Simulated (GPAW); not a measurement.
Consider ZrPbO3 (Pm-3m).

```
Pb Zr O
1.0
     4.20893    0.00000    0.00000
     0.00000    4.20893    0.00000
     0.00000    0.00000    4.20893
Pb Zr O
1 1 3
Direct
  0.50000 0.50000 0.50000
  0.00000 0.00000 0.00000
  0.00000 0.50000 0.00000
  0.00000 0.00000 0.50000
  0.50000 0.00000 0.00000
```

Absorber: atom 2, with 6 O at 2.10 Å (octahedral, site symmetry m-3m). Method: GPAW, LDA, full core hole (charged cell), 20-atom cell with 7.3 Å between holes, 3×3×3 k points, dipole transitions, Gaussian full width 1.57 eV up to 4 eV, rising linearly to 3.5 eV at 25 eV, without spin-orbit coupling.

**Question.** Predict the near-edge structure at the Zr L₃ edge.

Main maxima up to 30 eV above the zero (height): 0.2 eV (5.44), 3.6 eV (4.43), 7.8 eV (0.39) and 13.8 eV (0.47). At an L edge the dipole rule selects empty d (and weakly s) states on the absorber, and the strong line at the onset measures the empty part of its d band. 

The Zr L₃ spectrum (energy from the lowest empty level; intensity scaled to a mean of 1 over the first 20 eV):

| E (eV) | intensity |
| --- | --- |
| -2.00 | 0.02 |
| -1.25 | 0.48 |
| -0.50 | 2.94 |
| 0.25 | 5.42 |
| 1.00 | 3.16 |
| 1.75 | 1.16 |
| 2.50 | 2.03 |
| 3.25 | 4.04 |
| 4.00 | 3.88 |
| 4.75 | 1.45 |
| 5.50 | 0.27 |
| 6.25 | 0.23 |
| 7.00 | 0.35 |
| 7.75 | 0.39 |
| 8.50 | 0.34 |
| 9.25 | 0.25 |
| 10.00 | 0.19 |
| 10.75 | 0.19 |
| 11.50 | 0.25 |
| 12.25 | 0.34 |
| 13.00 | 0.43 |
| 13.75 | 0.47 |
| 14.50 | 0.45 |
| 15.25 | 0.44 |
| 16.00 | 0.44 |
| 16.75 | 0.44 |
| 17.50 | 0.43 |
| 18.25 | 0.40 |
| 19.00 | 0.36 |
| 19.75 | 0.32 |
| 20.50 | 0.31 |
| 21.25 | 0.31 |
| 22.00 | 0.33 |
| 22.75 | 0.35 |
| 23.50 | 0.38 |
| 24.25 | 0.41 |
| 25.00 | 0.44 |
| 25.75 | 0.47 |
| 26.50 | 0.49 |
| 27.25 | 0.51 |
| 28.00 | 0.51 |
| 28.75 | 0.50 |
| 29.50 | 0.48 |
| 30.25 | 0.45 |
| 31.00 | 0.43 |
| 31.75 | 0.42 |

Only the L₃ part is meant: spin–orbit coupling of the core level isn't computed and the L₂ copy isn't added. The script folds with a Gaussian, whereas the core hole's own line is a Lorentzian, so the onset is too steep and the first peak too high. The mesh is coarse (0.35 Å⁻¹ between points), so small maxima may be mesh ripples. Lifetime broadening is put in by hand, and intensities beyond about 20 eV depend on it and on the partial waves; weight that the partial waves miss at high energy is lost. The structure is a computed Materials Project entry and may be a hypothetical form.

Run times and hardware (GPAW, LDA, ZrPbO3, cutoff 500 eV), all on 4 MPI ranks of Arm Neoverse V2, shared host:

| run | atoms | k-mesh | spectrum's k-mesh | empty bands | core hole | wall time |
| --- | --- | --- | --- | --- | --- | --- |
| SCF | 5 | 6×6×6 | – | – | – | 10 s |
| core-level spectrum | 20 | 3×3×3 | 3×3×3 | 200 | FCH | 2.1 min |

[Banner, clock and machine lines of the logs are left out without a mark of their own.]

[Logs are printed without paths, hosts, clocks, repeated set-up lines and the standing remarks that a program may print on its own settings, such as how far it seeks lower states.]

[Hosts, paths, dates, database ids (printed as entryN), source tags and the programs' standing remarks are cut or masked in the printed files.]

[Lists of maxima count a maximum above −3 eV only where it reaches 4 % of the highest in the window and stands out from its surroundings by 2 % of it (1.5 % where it reaches 55 %); shoulders and weaker maxima are passed over, and of the rest the first, up to two pre-edge ones and the few strongest are named.]
